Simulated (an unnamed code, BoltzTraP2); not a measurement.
# Carriers in RbO

How do electrons and holes move in RbO? Find the band edges, their curvature and the transport coefficients against doping.

Calculated with the unnamed code; DFT LDA, scalar-relativistic, plane waves, PAW.

The database entry behind the starting cell has ideal inner coordinates that were not refined, so it need not match the best structure at ambient conditions.

### 1. Starting point

It takes space group Immm (No. 71, orthorhombic). Conventional cell: a = 4.201 Å, b = 5.983 Å, c = 7.075 Å, α = 90.00°, β = 90.00°, γ = 90.00°. Rb has 6 O at 2.85 to 2.86 Å nearest. Nearest to O lie 1 O at 1.50 Å and 6 Rb at 2.85 to 2.86 Å. Farther neighbours and most contacts between anions are not listed.

As a file:

```cif
data_structure
_symmetry_space_group_name_H-M 'Immm'
_symmetry_Int_Tables_number 71
_cell_length_a 4.2010
_cell_length_b 5.9830
_cell_length_c 7.0750
_cell_angle_alpha 90.000
_cell_angle_beta 90.000
_cell_angle_gamma 90.000
_cell_volume 177.83
loop_
_atom_site_label
_atom_site_type_symbol
_atom_site_symmetry_multiplicity
_atom_site_Wyckoff_symbol
_atom_site_fract_x
_atom_site_fract_y
_atom_site_fract_z
_atom_site_occupancy
Rb1 Rb 4 i 0.00000 0.00000 0.75000 1
O1 O 4 g 0.50000 0.12500 0.50000 1
```

### 2. A first look on a coarse mesh

A coarse mesh with broad smearing shows cheaply whether there is a gap and how far the cell is from rest. The later settings follow from it.

input.yaml

```yaml
crystal:
  lattice:
    - [-2.1005, 2.9915, 3.5375]
    - [2.1005, -2.9915, 3.5375]
    - [2.1005, 2.9915, -3.5375]
  atoms:
    - { symbol: Rb, position: [0.75, 0.75, 0.0] }
    - { symbol: Rb, position: [0.25, 0.25, 0.0] }
    - { symbol: O, position: [0.625, 0.0, 0.625] }
    - { symbol: O, position: [0.375, 0.0, 0.375] }
kpoints:
  mp_grid: { grid: [6, 6, 6] }
hamiltonian:
  xc: lda
scf:
  occupations: { method: gaussian, width: 0.1 }
output:
  forces: true
  stress: true
  eigenvalues: true
```

Launch:

```console
dft run input.yaml --threads 2 --pin off --max-ram 5120MiB --backend cpu --events-out ev --progress --plain --runs-dir out
```

Numbers of over 12 decimals in the logs are rounded to 6 here.

The log of the run:

```text
Engine: dft, aarch64-unknown-linux-gnu
Pseudopotentials: kind: paw
Pseudopotential: Rb, paw, valence charge 9, recommended cutoff 420 eV (normal), Rb.paw
Pseudopotential: O, paw, valence charge 6, recommended cutoff 420 eV (normal), O.paw
Functional definition: SPW92
  exchange = slater_x
  correlation = pw_c
Crystal: 4 atoms, lattice volume = 88.914 Å³
Basis set: ecut = 420 eV, 1745 PW (Γ)
Bands: 19, of which v1, the nominal top of the filled ones, is band 15 counted from 1 (14 counted from 0)
Symmetry: 8 space group operations
Space group: Immm (ITA 71), of the structure as read, at distance tolerance 4.5e-5 Å
k-points: 46 of 216
Non-local potential: Rb, projectors of the file, l = 0: 3, l = 1: 2, l = 2: 2
Non-local potential: O, projectors of the file, l = 0: 2, l = 1: 2, l = 2: 1
PAW form: soft (Blöchl's): semilocal exchange-correlation on the pseudo side does not see the compensation charge
PAW frozen core: Rb, regenerated for the run's functional, and the local potential with it (the file was generated under x = pbe(κ = 0.804, μ = 0.219515), c = pbe(β = 0.066725))
PAW frozen core: O, regenerated for the run's functional, and the local potential with it (the file was generated under x = pbe(κ = 0.804, μ = 0.219515), c = pbe(β = 0.066725))
PAW one-centre angular grid: Rb, 110 points (default); XC on 64 Gauss nodes
PAW one-centre angular grid: O, 110 points (default); XC on 64 Gauss nodes
Initial density: superposition of atomic densities (neutral atoms: chi_scale 0, normalization atom), corrected by the library's trained network
Initial wavefunctions: pseudopotential atomic-orbital guess
Functional: x = slater, c = lda
SCF iter   1: F=—  HF=-7451.276872 eV  |F-HF|=—  |Δ(HF+E_count)|=         —  Δρ=1.18e-2  dr2=1.20e-1  ethr=1.77e-3  ⟨swp⟩=6.1  Hψ=5037  notcnv=0
preconditioner: auto → none  [insulator: Δε(μ)=1.317 eV  Ē_g=12.761 eV  σ=0.100 eV  W_gap=1.00  n_scr=16 (ndim 8)  ℏωp=20.1 eV  f_vac=0.119  D(μ)=0.00/eV (n_scr^D=0)  ε∞_Penn≈3.5]
SCF iter   2: F=—  HF=-7451.268413 eV  |F-HF|=—  |Δ(HF+E_count)|=   8.46e-3  Δρ=9.63e-3  dr2=7.46e-2  ethr=4.02e-4  ⟨swp⟩=2.5  Hψ=2048  notcnv=0
SCF iter   3: F=—  HF=-7451.249630 eV  |F-HF|=—  |Δ(HF+E_count)|=   1.88e-2  Δρ=1.95e-3  dr2=1.56e-3  ethr=2.49e-4  ⟨swp⟩=2.0  Hψ=1284  notcnv=0
SCF iter   4: F=—  HF=-7451.249592 eV  |F-HF|=—  |Δ(HF+E_count)|=   3.79e-5  Δρ=2.27e-4  dr2=3.76e-5  ethr=5.21e-6  ⟨swp⟩=2.0  Hψ=1354  notcnv=0
SCF iter   5: F=—  HF=-7451.249589 eV  |F-HF|=—  |Δ(HF+E_count)|=   2.82e-6  Δρ=4.90e-5  dr2=8.04e-7  ethr=1.25e-7  ⟨swp⟩=2.8  Hψ=1758  notcnv=0
SCF iter   6: F=-7451.249589 eV  HF=-7451.249589 eV  |F-HF|=2.04e-8  |Δ(HF+E_count)|=   4.41e-7  Δρ=9.93e-6  dr2=3.51e-8  ethr=3.33e-10  ⟨swp⟩=7.2  Hψ=4963  notcnv=0
SCF 1 converged in 6 iterations: F = -7451.249589 eV  dr2 = 3.51e-8
  greatest PAW one-centre occupation: 0.973 electrons in one spin orbital (limit 2), on the Rb atom at site 1 (counted from 0), in its partial waves of l = 0
SCF converged after 6 iterations
Free energy (F): -7451.249589 eV
Harris-Foulkes:  -7451.249589 eV  (|F-HF|=2.04e-8)
Internal energy: -7451.249589 eV  (E = F + TS)
E sigma→0 (E₀):  -7451.249589 eV
Fermi energy:    6.329896 eV
--- Per-component energies (eV) ---
  E_band       = -165.635719
  E_kinetic    = 731.881286
  E_local      = -1944.275160  (includes V_loc(G=0)·N_el)
  E_nonlocal   = 454.397998
  E_hartree    = 601.607159
  E_xc         = -403.612451
  E_vxc        = -459.857835  (∫ρ·V_xc dr)
  E_paw        = -5339.506221  (= ΣΔE_a)
  E_vpaw       = -150.999229  (= ΣTr[D̂ρ^β])
  E_aug_tail   = 0.004855  (compensation charges beyond the density's cutoff)
  E_ewald      = -1552.483417
  E_core_change = 0.736361  (= ΣΔE_core)
  E_smearing   = -0.000000  (= −TS)
  E_closure    = -0.000000  (closes the sum)
  Σ components = -7451.249589   (vs F -7451.249589, Δ=0.00e0)
--- Forces (eV/Å), atoms counted from 1 ---
  atom   1  Rb     0.00000000     0.00000000    -0.28111420
  atom   2  Rb     0.00000000     0.00000000     0.28111420
  atom   3  O      0.00000000    -0.36754648     0.00000000
  atom   4  O      0.00000000     0.36754648     0.00000000
  max |Σ_I F_I| component: 5.55e-17 eV/Å
--- Stress (GPa, compression-positive) ---
       -3.261997       0.000000       0.000000
        0.000000      -3.673872       0.000000
        0.000000       0.000000      -3.727268
  P = ⅓ Tr σ = -3.5544 GPa (-35.544 kbar)
--- Band table (eV; the first three rows and the last of 46) ---
  k-point 0: bands = [... 11 lower, 1.6379, 1.6539, 5.0160, 5.5474, 7.1602, 8.5141, 9.7250, 10.8839]
  k-point 1: bands = [... 11 lower, 1.6494, 1.7564, 4.9861, 5.4240, 7.4836, 9.0497, 10.0688, 11.2299]
  k-point 2: bands = [... 11 lower, 1.6973, 1.9242, 4.9282, 5.1188, 8.1800, 9.5466, 10.1390, 11.0373]
  k-point 45: bands = [... 11 lower, 1.3704, 1.9546, 5.1681, 5.3375, 8.0431, 9.3704, 9.8041, 10.3890]
```

Elapsed: 1.8 s, on 2 threads of Arm Neoverse V2, shared host; peak memory 0.34 GiB; 3.4 s of CPU time.

Numbers from this step:

```
free energy                         : -7451.2496 eV
pressure                            : -3.554 GPa
energy per atom                     : -1862.8124 eV
volume per atom                     : 22.23 Å³
VBM k                               : 0, 0, 0
CBM k                               : 0.1667, -0.1667, 0.1667
gap on the ground-state mesh        : 1.569 eV
direct gap on the ground-state mesh : 1.613 eV
```

Force by atom:

```
atom  x (eV/Å)  y (eV/Å)  z (eV/Å)   size
 Rb1     0.000     0.000    -0.281  0.281
 Rb2     0.000     0.000     0.281  0.281
  O3     0.000    -0.368     0.000  0.368
  O4     0.000     0.368     0.000  0.368
```

The cell starts stretched (-3.6 GPa), and the mesh shows a gap of 1.57 eV.

### 3. Relaxing the structure

Gaps and masses hang on the geometry, which is therefore relaxed at this level first.

input.yaml, the sections that differ from step 2:

```yaml
kpoints:
  mp_grid: { grid: [8, 8, 8] }
scf:
  occupations: { method: gaussian, width: 0.02 }
relax:
  adjacent_minimum: "off"
  f_tol: 0.005
  max_steps: 80
  cell: { stress_tol: 0.05 }
# crystal, hamiltonian, output: as in step 2
```

The log of the run:

```text
[...]
Crystal: 4 atoms, lattice volume = 88.914 Å³
Basis set: ecut = 420 eV, 1745 PW (Γ)
Bands: 19, of which v1, the nominal top of the filled ones, is band 15 counted from 1 (14 counted from 0)
Symmetry: 8 space group operations
[...]
k-points: 95 of 512
[...]
SCF iter   1: F=—  HF=-7451.276942 eV  |F-HF|=—  |Δ(HF+E_count)|=         —  Δρ=1.18e-2  dr2=1.21e-1  ethr=1.77e-3  ⟨swp⟩=6.6  Hψ=10702  notcnv=0
[...]
SCF iter   6: F=-7451.249660 eV  HF=-7451.249659 eV  |F-HF|=2.06e-8  |Δ(HF+E_count)|=   4.38e-7  Δρ=9.98e-6  dr2=3.57e-8  ethr=3.33e-10  ⟨swp⟩=7.0  Hψ=10003  notcnv=0
SCF 1 converged in 6 iterations: F = -7451.249660 eV  dr2 = 3.57e-8
[...]
relax step   1: F+E_penalty+E_count = -7451.24965951 eV  Δ(F+E_penalty+E_count) = +0.000e0 eV  max|allowed force component| = 3.676e-1 eV/Å  Δτ_max = 0.0000 Å  P = -3.554 GPa  Ω = 88.914 Å³  (6 SCF iters, dr2 threshold 1.00e-7 eV, accepted)
Crystal: 4 atoms, lattice volume = 77.880 Å³
Basis set: ecut = 420 eV, 1529 PW (Γ)
[...]
iter 1 solved again at ethr=4.98e-4 eV; its pass at ethr=3.10e-3 eV (dr2=1.49e-1 eV) is discarded
[...]
SCF iter   7: F=-7451.269777 eV  HF=-7451.269777 eV  |F-HF|=2.98e-9  |Δ(HF+E_count)|=   3.74e-7  Δρ=4.32e-6  dr2=5.73e-9  ethr=1.33e-9  ⟨swp⟩=6.0  Hψ=8782  notcnv=0
SCF 2 converged in 7 iterations: F = -7451.269777 eV  dr2 = 5.73e-9
[...]
relax step   2: F+E_penalty+E_count = -7451.26977732 eV  Δ(F+E_penalty+E_count) = -2.012e-2 eV  max|allowed force component| = 7.316e-1 eV/Å  Δτ_max = 0.1506 Å  P = +2.972 GPa  Ω = 77.880 Å³  energy of the carried Pulay correction = +2.822e-2 eV  (7 SCF iters, dr2 threshold 4.00e-7 eV, rejected (line search))
Crystal: 4 atoms, lattice volume = 82.957 Å³
Basis set: ecut = 420 eV, 1617 PW (Γ)
[...]
SCF iter   9: F=-7451.356957 eV  HF=-7451.356957 eV  |F-HF|=2.73e-12  |Δ(HF+E_count)|=  1.00e-11  Δρ=6.96e-8  dr2=4.84e-12  ethr=1.00e-12  ⟨swp⟩=4.7  Hψ=6590  notcnv=0
SCF 3 converged in 9 iterations: F = -7451.356957 eV  dr2 = 4.84e-12
relax step   3: F+E_penalty+E_count = -7451.35695678 eV  Δ(F+E_penalty+E_count) = -1.073e-1 eV  max|allowed force component| = 2.150e-1 eV/Å  Δτ_max = 0.0272 Å  P = -1.055 GPa  Ω = 82.957 Å³  energy of the carried Pulay correction = +1.478e-2 eV  (9 SCF iters, accepted)
[...]
relax step   4: F+E_penalty+E_count = -7451.36673312 eV  Δ(F+E_penalty+E_count) = -9.776e-3 eV  max|allowed force component| = 1.058e-1 eV/Å  Δτ_max = 0.0125 Å  P = +0.005 GPa  Ω = 81.492 Å³  energy of the carried Pulay correction = +1.858e-2 eV  (5 SCF iters, dr2 threshold 4.00e-7 eV, accepted)
[...]
relax step   5: F+E_penalty+E_count = -7451.36824150 eV  Δ(F+E_penalty+E_count) = -1.508e-3 eV  max|allowed force component| = 1.241e-2 eV/Å  Δτ_max = 0.0098 Å  P = +0.011 GPa  Ω = 81.151 Å³  energy of the carried Pulay correction = +1.947e-2 eV  (5 SCF iters, dr2 threshold 4.00e-7 eV, accepted)
[...]
relax step   6: F+E_penalty+E_count = -7451.36815004 eV  Δ(F+E_penalty+E_count) = +9.146e-5 eV  max|allowed force component| = 1.429e-3 eV/Å  Δτ_max = 0.0010 Å  P = +0.000 GPa  Ω = 81.196 Å³  energy of the carried Pulay correction = +1.935e-2 eV  (5 SCF iters, dr2 threshold 9.63e-9 eV, accepted)
[...]
relax step   7: F+E_penalty+E_count = -7451.35534227 eV  Δ(F+E_penalty+E_count) = +1.281e-2 eV  max|allowed force component| = 5.321e-4 eV/Å  Δτ_max = 0.0000 Å  P = -0.260 GPa  Ω = 81.196 Å³  stress off target by 3.13e-1 GPa  SCF on the basis re-selected at this cell (its energy is not comparable with the rows above)  (6 SCF iters)
[...]
relax step   8: F+E_penalty+E_count = -7451.35710734 eV  Δ(F+E_penalty+E_count) = -1.765e-3 eV  max|allowed force component| = 1.248e-3 eV/Å  Δτ_max = 0.0025 Å  P = +0.017 GPa  Ω = 80.628 Å³  energy of the carried Pulay correction = +1.321e-3 eV  (5 SCF iters, dr2 threshold 2.44e-7 eV, accepted)
[...]
SCF iter   6: F=-7451.355825 eV  HF=-7451.355825 eV  |F-HF|=3.64e-12  |Δ(HF+E_count)|=  1.82e-11  Δρ=8.33e-8  dr2=2.39e-12  ethr=1.00e-12  ⟨swp⟩=5.0  Hψ=6880  notcnv=0
SCF 9 converged in 6 iterations: F = -7451.355825 eV  dr2 = 2.39e-12
relax step   9: F+E_penalty+E_count = -7451.35582507 eV  Δ(F+E_penalty+E_count) = +1.282e-3 eV  max|allowed force component| = 1.170e-3 eV/Å  Δτ_max = 0.0000 Å  P = +0.003 GPa  Ω = 80.628 Å³  stress off target by 3.57e-2 GPa  SCF on the basis re-selected at this cell (its energy is not comparable with the rows above)  (6 SCF iters)
[...]
SCF converged after 6 iterations
Free energy (F): -7451.355825 eV
[...]
Internal energy: -7451.355825 eV  (E = F + TS)
E sigma→0 (E₀):  -7451.355825 eV
Fermi energy:    7.338887 eV
[...]
--- Forces (eV/Å), atoms counted from 1 ---
  atom   1  Rb     0.00000000     0.00000000    -0.00117043
  atom   2  Rb     0.00000000     0.00000000     0.00117043
  atom   3  O      0.00000000    -0.00046106     0.00000000
  atom   4  O      0.00000000     0.00046106     0.00000000
  max |Σ_I F_I| component: 0.00e0 eV/Å
--- Stress (GPa, compression-positive) ---
       -0.013744       0.000000       0.000000
        0.000000       0.035671       0.000000
        0.000000       0.000000      -0.012033
  P = ⅓ Tr σ = 0.0033 GPa (0.033 kbar)
--- Band table (eV; the first three rows and the last of 95) ---
  k-point 0: bands = [... 11 lower, 2.2396, 2.2685, 5.7115, 6.4585, 8.3529, 9.5661, 10.6208, 12.0462]
  k-point 1: bands = [... 11 lower, 2.2636, 2.3583, 5.7050, 6.3695, 8.5363, 9.9211, 10.8757, 12.2425]
  k-point 2: bands = [... 11 lower, 2.3267, 2.5447, 5.6895, 6.1207, 9.0000, 10.4820, 11.5715, 11.9128]
  k-point 94: bands = [... 11 lower, 1.9596, 2.6581, 5.9179, 6.0923, 8.9802, 10.5064, 11.1039, 11.5071]
--- Relaxed structure (7 steps of the walk, 6 accepted, 2 SCFs on fresh bases) ---
  F+E_penalty+E_count = -7451.35582507 eV   max|allowed force component| = 1.170e-3 eV/Å   (the final SCF, on the basis selected at the relaxed cell)
  cell:  # Å, volume = 80.6282 Å³
    - [-2.032075, 2.902634, 3.417395]
    - [2.032075, -2.902634, 3.417395]
    - [2.032075, 2.902634, -3.417395]
  atoms:
    - { symbol: Rb, position: [0.745934, 0.745934, 0] }
    - { symbol: Rb, position: [0.254066, 0.254066, 0] }
    - { symbol: O, position: [0.626648, 0, 0.626648] }
    - { symbol: O, position: [0.373352, 0, 0.373352] }
```

The job ended after 35 s (2 threads; peak memory 0.42 GiB).

Relaxation path:

```
step  energy less that of the first step (eV)  largest force component (eV/Å)  pressure (GPa)  volume (Å³)
   1                                   0.0000                          0.3676           -3.55        88.91
   2                                  -0.0201                          0.7316            2.97        77.88
   3                                  -0.1073                          0.2150           -1.06        82.96
   4                                  -0.1171                          0.1058            0.00        81.49
   5                                  -0.1186                          0.0124            0.01        81.15
   6                                  -0.1185                          0.0014            0.00        81.20
  7*                                  -0.1057                          0.0005           -0.26        81.20
   8                                  -0.1074                          0.0012            0.02        80.63
  9*                                  -0.1062                          0.0012            0.00        80.63
```

Relaxation steps marked * repeat the geometry before them on a plane-wave basis chosen anew for their cell, so energy and pressure can jump there. Relaxation step 2 was tried and not accepted.

Forces are held to the 8 operations that the run works with; a distortion that breaks them can't arise in this run.

```
conventional cell, symmetrised  before  after  change
                         a (Å)   4.201  4.064  -3.3 %
                         b (Å)   5.983  5.805  -3.0 %
                         c (Å)   7.075  6.835  -3.4 %
              volume (Å³/atom)   22.23  20.16  -9.3 %
```

The atoms that moved most (Å, as changes of fractional coordinates times the final cell):

```
atom     dx      dy      dz  length
 Rb2  0.000   0.000   0.028   0.028
 Rb1  0.000   0.000  -0.028   0.028
  O4  0.000  -0.010   0.000   0.010
  O3  0.000   0.010   0.000   0.010
```

Final coordinates:

```xyz
4
Lattice="-2.0321 2.9026 3.4174 2.0321 -2.9026 3.4174 2.0321 2.9026 -3.4174" Properties=species:S:1:pos:R:3 pbc="T T T"
Rb    0.0000    0.0000    5.0983
Rb    0.0000    0.0000    1.7365
O     0.0000    3.6379    0.0000
O     0.0000    2.1674    0.0000
```

This step gave:

```yaml
free_energy: -7451.3558 eV
pressure: 0.003298 GPa
energy_per_atom: -1862.8390 eV
volume_per_atom: 20.16 Å³
cbm_k: 0.125, -0.125, 0.125
gap_on_the_ground_state_mesh: 1.761 eV
direct_gap_on_the_ground_state_mesh: 1.894 eV
```

The relaxation ends with a largest force component of 0.0012 eV/Å and a pressure of 0.00 GPa.

### 4. Relaxing the structure

This relaxation starts from the cell in which the run before ended, with a plane-wave basis chosen for that cell.

input.yaml, the sections that differ from step 3:

```yaml
crystal:
  lattice:
    - [-2.0320747967, 2.9026335432, 3.4173953052]
    - [2.0320747967, -2.9026335432, 3.4173953052]
    - [2.0320747967, 2.9026335432, -3.4173953052]
  atoms:
    - { symbol: Rb, position: [0.7459342936, 0.7459342936, 0.0] }
    - { symbol: Rb, position: [0.2540657064, 0.2540657064, 0.0] }
    - { symbol: O, position: [0.6266477883, 0.0, 0.6266477883] }
    - { symbol: O, position: [0.3733522117, 0.0, 0.3733522117] }
# kpoints, hamiltonian, scf, output, relax: as in step 3
```

The log of the run:

```text
[...]
Crystal: 4 atoms, lattice volume = 80.628 Å³
Basis set: ecut = 420 eV, 1585 PW (Γ)
Bands: 19, of which v1, the nominal top of the filled ones, is band 15 counted from 1 (14 counted from 0)
Symmetry: 8 space group operations
[...]
k-points: 95 of 512
[...]
cell:  # Å, volume = 80.6282 Å³
    - [-2.0320747967, 2.9026335432, 3.4173953052]
    - [2.0320747967, -2.9026335432, 3.4173953052]
    - [2.0320747967, 2.9026335432, -3.4173953052]
  atoms:
    - { symbol: Rb, position: [0.745934, 0.745934, 0.0] }
    - { symbol: Rb, position: [0.2540657064, 0.2540657064, 0.0] }
    - { symbol: O, position: [0.6266477883, 0.0, 0.6266477883] }
    - { symbol: O, position: [0.3733522117, 0.0, 0.3733522117] }
[key lines of the parts left out:]
SCF converged after 5 iterations
Free energy (F): -7451.355825 eV
Fermi energy:    7.338888 eV
P = ⅓ Tr σ = 0.0033 GPa (0.033 kbar)
```

The job ended after 8.2 s (2 threads; peak memory 0.41 GiB).

Little changed from the start: no atom moved by 0.005 Å and no cell edge by 0.1 %.

This step gave:

```
pressure : 0.003303 GPa
```

### 5. Tight relaxation

The runs that follow take small differences, which need a base closer to rest than an ordinary relaxation gives.

input.yaml: that of step 4 with these lines changed.

```diff
@@ -15,3 +15,3 @@
 scf:
-  occupations: { method: gaussian, width: 0.02 }
+  occupations: { method: fixed }
 output:
@@ -22,4 +22,4 @@
   adjacent_minimum: "off"
-  f_tol: 0.005
-  max_steps: 80
-  cell: { stress_tol: 0.05 }
+  f_tol: 0.001
+  max_steps: 60
+  cell: { stress_tol: 0.01 }
```

The log of the run:

```text
[...]
Crystal: 4 atoms, lattice volume = 80.628 Å³
Basis set: ecut = 420 eV, 1585 PW (Γ)
Bands: 19, of which v1, the nominal top of the filled ones, is band 15 counted from 1 (14 counted from 0)
Symmetry: 8 space group operations
[...]
k-points: 95 of 512
[...]
--- Relaxed structure (8 steps of the walk, 6 accepted, 3 SCFs on fresh bases) ---
[...]
cell:  # Å, volume = 80.6256 Å³
    - [-2.030931, 2.905424, 3.415923]
    - [2.030931, -2.905424, 3.415923]
    - [2.030931, 2.905424, -3.415923]
  atoms:
    - { symbol: Rb, position: [0.746063, 0.746063, 0] }
    - { symbol: Rb, position: [0.253937, 0.253937, 0] }
    - { symbol: O, position: [0.626532, 0, 0.626532] }
    - { symbol: O, position: [0.373468, 0, 0.373468] }
[key lines of the parts left out:]
SCF converged after 7 iterations
Free energy (F): -7451.355852 eV
Fermi energy:    6.457637 eV
P = ⅓ Tr σ = 0.0007 GPa (0.007 kbar)
```

It took 42 s on 2 threads; peak memory 0.41 GiB; 82 s of CPU time.

Little changed from the start: no atom moved by 0.005 Å and no cell edge by 0.1 %.

This step gave:

- free energy: -7451.3559 eV
- pressure: 7.46e-4 GPa
- direct gap on the ground-state mesh: 1.896 eV

(Continued in part 2 of 4.)

[Launcher and loader lines and one remark on files are left out of these logs.]

[Logs are printed without paths, hosts, clocks, repeated set-up lines and the standing remarks that a program may print on its own settings, such as how far it seeks lower states.]

[Hosts, paths, dates, database ids (printed as entryN), source tags and the programs' standing remarks are cut or masked in the printed files.]
